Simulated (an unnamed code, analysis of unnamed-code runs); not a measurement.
# Migration in TaAlO4 (C2/m): V_O hop (2.5 Å), charge 0, part 2 of 2

How high is the barrier when O changes place in TaAlO4 (C2/m)? The case: V_O hop (2.5 Å), charge 0, in a cell of 48 host atoms with 1 O taken out.

unnamed code; plane-wave PAW DFT, LDA; nudged elastic band between two relaxed defect structures.

So far, barrier forward (eV): step 4 (nudged elastic band, charge 0, LDA) 2.23; step 6 (barrier from single points, PBEsol, PBEsol LDA, analysis of unnamed-code runs) 2.39.

## (7) Single point at the top of the path, LDA

A single point at the top of the band gives the levels near the gap and the populations there.

This step: plane-wave PAW DFT, LDA; single point of a defect supercell on a structure of the LDA path.

q0.top.probe/input.yaml

```yaml
crystal:
  lattice:
    - [-1.95138911, 3.74990733, 6.0985647]
    - [10.10038375, 0.0, 6.1005977]
    - [12.05177286, 3.74990733, 0.00203299]
  atoms:
    - { symbol: Ta, position: [0.05510707, 0.18145156, 0.42455939] }
    - { symbol: Ta, position: [0.06168514, 0.1554214, 0.94139054] }
    - { symbol: Ta, position: [0.56326173, 0.66169676, 0.45092275] }
[... 6 atom lines left out ...]
    - { symbol: Al, position: [0.31968331, 0.47468168, 0.71972247] }
[... 2 atom lines left out ...]
    - { symbol: Al, position: [0.19449793, 0.98592855, 0.30606656] }
[... 2 atom lines left out ...]
    - { symbol: Al, position: [0.75993505, 0.47022623, 0.85892929] }
    - { symbol: O, position: [0.29151561, 0.92352173, 0.20359432] }
[... 2 atom lines left out ...]
    - { symbol: O, position: [0.63590628, 0.52646573, 0.68960162] }
[... 5 atom lines left out ...]
    - { symbol: O, position: [0.40229213, 0.4582483, 0.60213302] }
[... 9 atom lines left out ...]
    - { symbol: O, position: [0.86621013, 0.64149921, 0.74243944] }
[... 2 atom lines left out ...]
    - { symbol: O, position: [0.72311806, 0.79287615, 0.34894307] }
[... 4 atom lines left out ...]
    - { symbol: O, position: [0.54585642, 0.24788301, 0.97941021] }
[... 1 atom line left out ...]
    - { symbol: O, position: [0.94716222, 0.18522073, 0.07228006] }
    - { symbol: O, position: [0.9290266, 0.213276, 0.54934538] }
basis:
  ecutwfc: 420
  xc_grid: 2
hamiltonian:
  xc: lda
kpoints:
  mp_grid: { grid: [1, 1, 1] }
scf:
  occupations: { method: fixed }
  max_iter: 80
output:
  forces: true
  eigenvalues: true
  eigenstates: { localisation: true }
  populations: true
  write_density: true
  write_potential: true
  volumetric_format: npy
  elf: true
checkpoint:
  write: "../q0.top.probe.run"
  compress: false
  write_wavefunctions: false
  write_every: 100000
```

Command:

```
$ dft run input.yaml --threads 4 --pin off --max-ram 7536MiB --backend cpu --events-out ev --progress --plain --runs-dir out
```

Run time: 4.9 s. Hardware: 4 threads of Arm Neoverse V2, shared host; peak memory 0.7 GiB; 18 s of CPU time.

Numbers from this step:

```yaml
free_energy: -98836.2106 eV
```

From eigenstates.tsv, first k-point; energies on the run's zero. The participation number counts the atoms that a state is spread over, of 47; bands count from 0.

```tsv
spin	band	energy (eV)	occupation	participation	largest share on	share
both	151	6.187	2.00	21.1	O44	0.08
both	152	6.253	2.00	12.7	O31	0.15
both	153	6.412	2.00	9.6	O40	0.17
both	154	6.515	2.00	9.4	O34	0.18
both	155	6.707	2.00	4.4	O44	0.40
both	156	9.612	2.00	8.9	Ta2	0.21
both	157	10.603	0.00	10.1	Ta8	0.18
both	158	11.038	0.00	15.2	Ta8	0.14
both	159	11.057	0.00	14.8	Ta2	0.17
both	160	11.082	0.00	16.4	Ta2	0.12
both	161	11.188	0.00	14.8	Ta7	0.18
```

Under LDA at the zone centre alone, the highest filled state is spread over 9 of 47 atoms, and the lowest empty one, 0.99 eV above it, is spread over 10 of 47 atoms.

Valence electrons by atom (Löwdin), nearest atoms first, with the excess over far atoms of the same element, which can also hold differences between inequivalent host sites (the log counts sites from 0):

```tsv
atom	distance from the centre (Å)	electrons	excess
O20	0.34	6.668	0.008
Ta3	1.51	11.556	0.247
Al16	2.01	1.757	-0.064
O26	2.38	6.675	0.014
Al10	2.52	1.822	0.001
O39	2.61	6.610	-0.050
O44	2.73	6.751	0.090
O36	2.89	6.640	-0.020
```

ELF in the bc plane at fractional x = 0.610, through the centre, with atoms of Ta and Al and O within 0.45 Å of it. It is the smooth field of the valence electrons, not physical close to the nuclei.

Values, 13 rows by 16 columns, each cell a mean:
```
0.02 0.01 0.16 0.62 0.78 0.45 0.34 0.73 0.58 0.54 0.63 0.46 0.08 0.03 0.04 0.03
0.27 0.13 0.02 0.05 0.25 0.28 0.11 0.34 0.67 0.74 0.46 0.49 0.32 0.38 0.09 0.12
0.53 0.69 0.33 0.05 0.05 0.05 0.32 0.51 0.35 0.54 0.58 0.18 0.33 0.77 0.64 0.18
0.21 0.60 0.75 0.34 0.10 0.13 0.23 0.76 0.72 0.50 0.17 0.10 0.08 0.53 0.79 0.67
0.34 0.12 0.34 0.41 0.15 0.09 0.10 0.22 0.57 0.73 0.55 0.10 0.04 0.05 0.31 0.57
0.08 0.12 0.51 0.41 0.15 0.11 0.30 0.18 0.38 0.56 0.57 0.32 0.05 0.04 0.02 0.05
0.01 0.02 0.35 0.80 0.69 0.31 0.50 0.74 0.49 0.61 0.54 0.27 0.07 0.02 0.01 0.01
0.10 0.03 0.02 0.30 0.70 0.78 0.42 0.61 0.68 0.59 0.50 0.57 0.22 0.15 0.03 0.08
0.45 0.40 0.09 0.02 0.11 0.39 0.58 0.24 0.52 0.79 0.55 0.21 0.32 0.65 0.33 0.11
0.22 0.63 0.50 0.12 0.07 0.04 0.07 0.10 0.04 0.19 0.33 0.16 0.14 0.61 0.71 0.27
0.09 0.20 0.36 0.26 0.09 0.10 0.08 0.19 0.16 0.20 0.14 0.12 0.06 0.10 0.36 0.31
0.07 0.51 0.54 0.23 0.11 0.09 0.12 0.10 0.20 0.15 0.19 0.14 0.27 0.19 0.03 0.04
0.01 0.22 0.75 0.75 0.44 0.15 0.59 0.54 0.34 0.56 0.30 0.09 0.07 0.22 0.15 0.02
```
Columns run along b (11.8 Å), rows up along c (12.6 Å). Atoms in or near the plane, at fractional coordinates: Ta at (0.66, 0.45), Ta at (0.68, 0.93), Al at (0.50, 0.30), O at (0.53, 0.69), O at (0.54, 0.40), O at (0.52, 0.92), O at (0.31, 0.43), O at (0.25, 0.98).

Electrostatic potential energy in the bc plane at fractional x = 0.610, through the centre, with atoms of Ta and Al and O within 0.45 Å of it. With pseudopotentials it is smooth inside the atoms' cores, unlike the true potential.

Ten even steps from '0' (-36 eV) to '9' (14 eV), each cell a mean:
```
999999853589985114510003799999999
999999998789998400153000378999999
999999999999998861026520147999999
999999999999999877546875445799999
998899999999999887788998876447999
997668999999998667778899998732699
999745789999999511588889999986469
999986678899999840038889999999889
999888877889998875104899999999999
999888888788998765544799999999999
999998888888899863114689999999999
999999745888888886100158999999999
999999952268996235620003799999999
999999996225888510363000379999999
999999999865777751037631257999999
999999999999886556536886556899999
998899999999997555578999888779999
998778899999999755657899999988999
999877788999999986555789999999999
999987667899999998766689999999999
999988766789999888888888999999999
999887887778999876678999999999999
999983468888889875335789999999999
999997225888886676200258999999999
```
Columns run along b (11.8 Å; values clipped at the 3rd and 97th percentile), rows up along c (12.6 Å). Atoms in or near the plane, at fractional coordinates: Ta at (0.66, 0.45), Ta at (0.68, 0.93), Al at (0.50, 0.30), O at (0.53, 0.69), O at (0.54, 0.40), O at (0.52, 0.92), O at (0.31, 0.43), O at (0.25, 0.98).

Valence density in the bc plane at fractional x = 0.610, through the centre, with atoms of Ta and Al and O within 0.45 Å of it. It is the smooth field of the valence electrons, not physical close to the nuclei.

Ten steps, logarithmic in the rise over the least value, from '0' (0.0 e/Å³) to '9' (6.6 e/Å³), each cell a mean:
```
000012578743247897678986310000000
000000135654224799867898632100000
110000012333222468986678764210011
332110000112222234676545666642112
345431100001234432344432346776311
235664211111135665322221123678642
223576532111124798742111001246764
322356653211112579975211000013455
322223454321112247997521000000123
112233333332222245677642100000001
001234554323333346777542100000000
000024677532345545788863210000000
000002478864346886578986311000000
000000136887434799867888642100000
110000012467643478985577764310011
232110000124443235776434556542111
234431100001233222355432234564311
134554211101112221123321112455431
113456532111112222222221100123432
222345553211112233333222110001222
123333444321112233333322211000011
013455433332222234443322222100000
001357764333344335665322111110000
000136887432356655788752111111000
```
Columns run along b (11.8 Å), rows up along c (12.6 Å). Atoms in or near the plane, at fractional coordinates: Ta at (0.66, 0.45), Ta at (0.68, 0.93), Al at (0.50, 0.30), O at (0.53, 0.69), O at (0.54, 0.40), O at (0.52, 0.92), O at (0.31, 0.43), O at (0.25, 0.98).

The distance between the highest filled and the lowest empty level goes from 1.61 eV at the start to 0.99 eV at the top.

## (8) What came out

```yaml
barrier_forward: 2.23 eV
barrier_backward: 2.16 eV
end_less_start: 0.06 eV
hop_length: 2.41 Å
band_iterations_as_the_log_counts_them: 14
barrier_from_single_points_pbesol: 2.39 eV
```

**Reading.** The top of the band lies 2.23 eV above the start and 2.16 eV above the end. With an assumed prefactor of 1e13 per second it gives one hop a second along this one path at about 860 K; whether such hops link up through the crystal wasn't checked. At the top O20 stands 1.70 Å from its nearest Al, 0.22 Å closer than at the start. Across functionals on this path (LDA 2.228 and PBEsol 2.386 eV) the forward values spread by 0.157 eV. The order of the top as a saddle was not checked for all atoms, so a bent path could be lower. What this leaves open: sampling at the zone centre alone can move energies of charged and open-shell states by tenths of an eV or more in cells of this size; periodic copies of the defect are only 7.4 Å apart; spin–orbit coupling, which can matter with heavy atoms, is left out.

[Logs are printed without paths, hosts, clocks, repeated set-up lines and the standing remarks that a program may print on its own settings, such as how far it seeks lower states.]

[Hosts, paths, dates, database ids (printed as entryN), source tags and the programs' standing remarks are cut or masked in the printed files.]
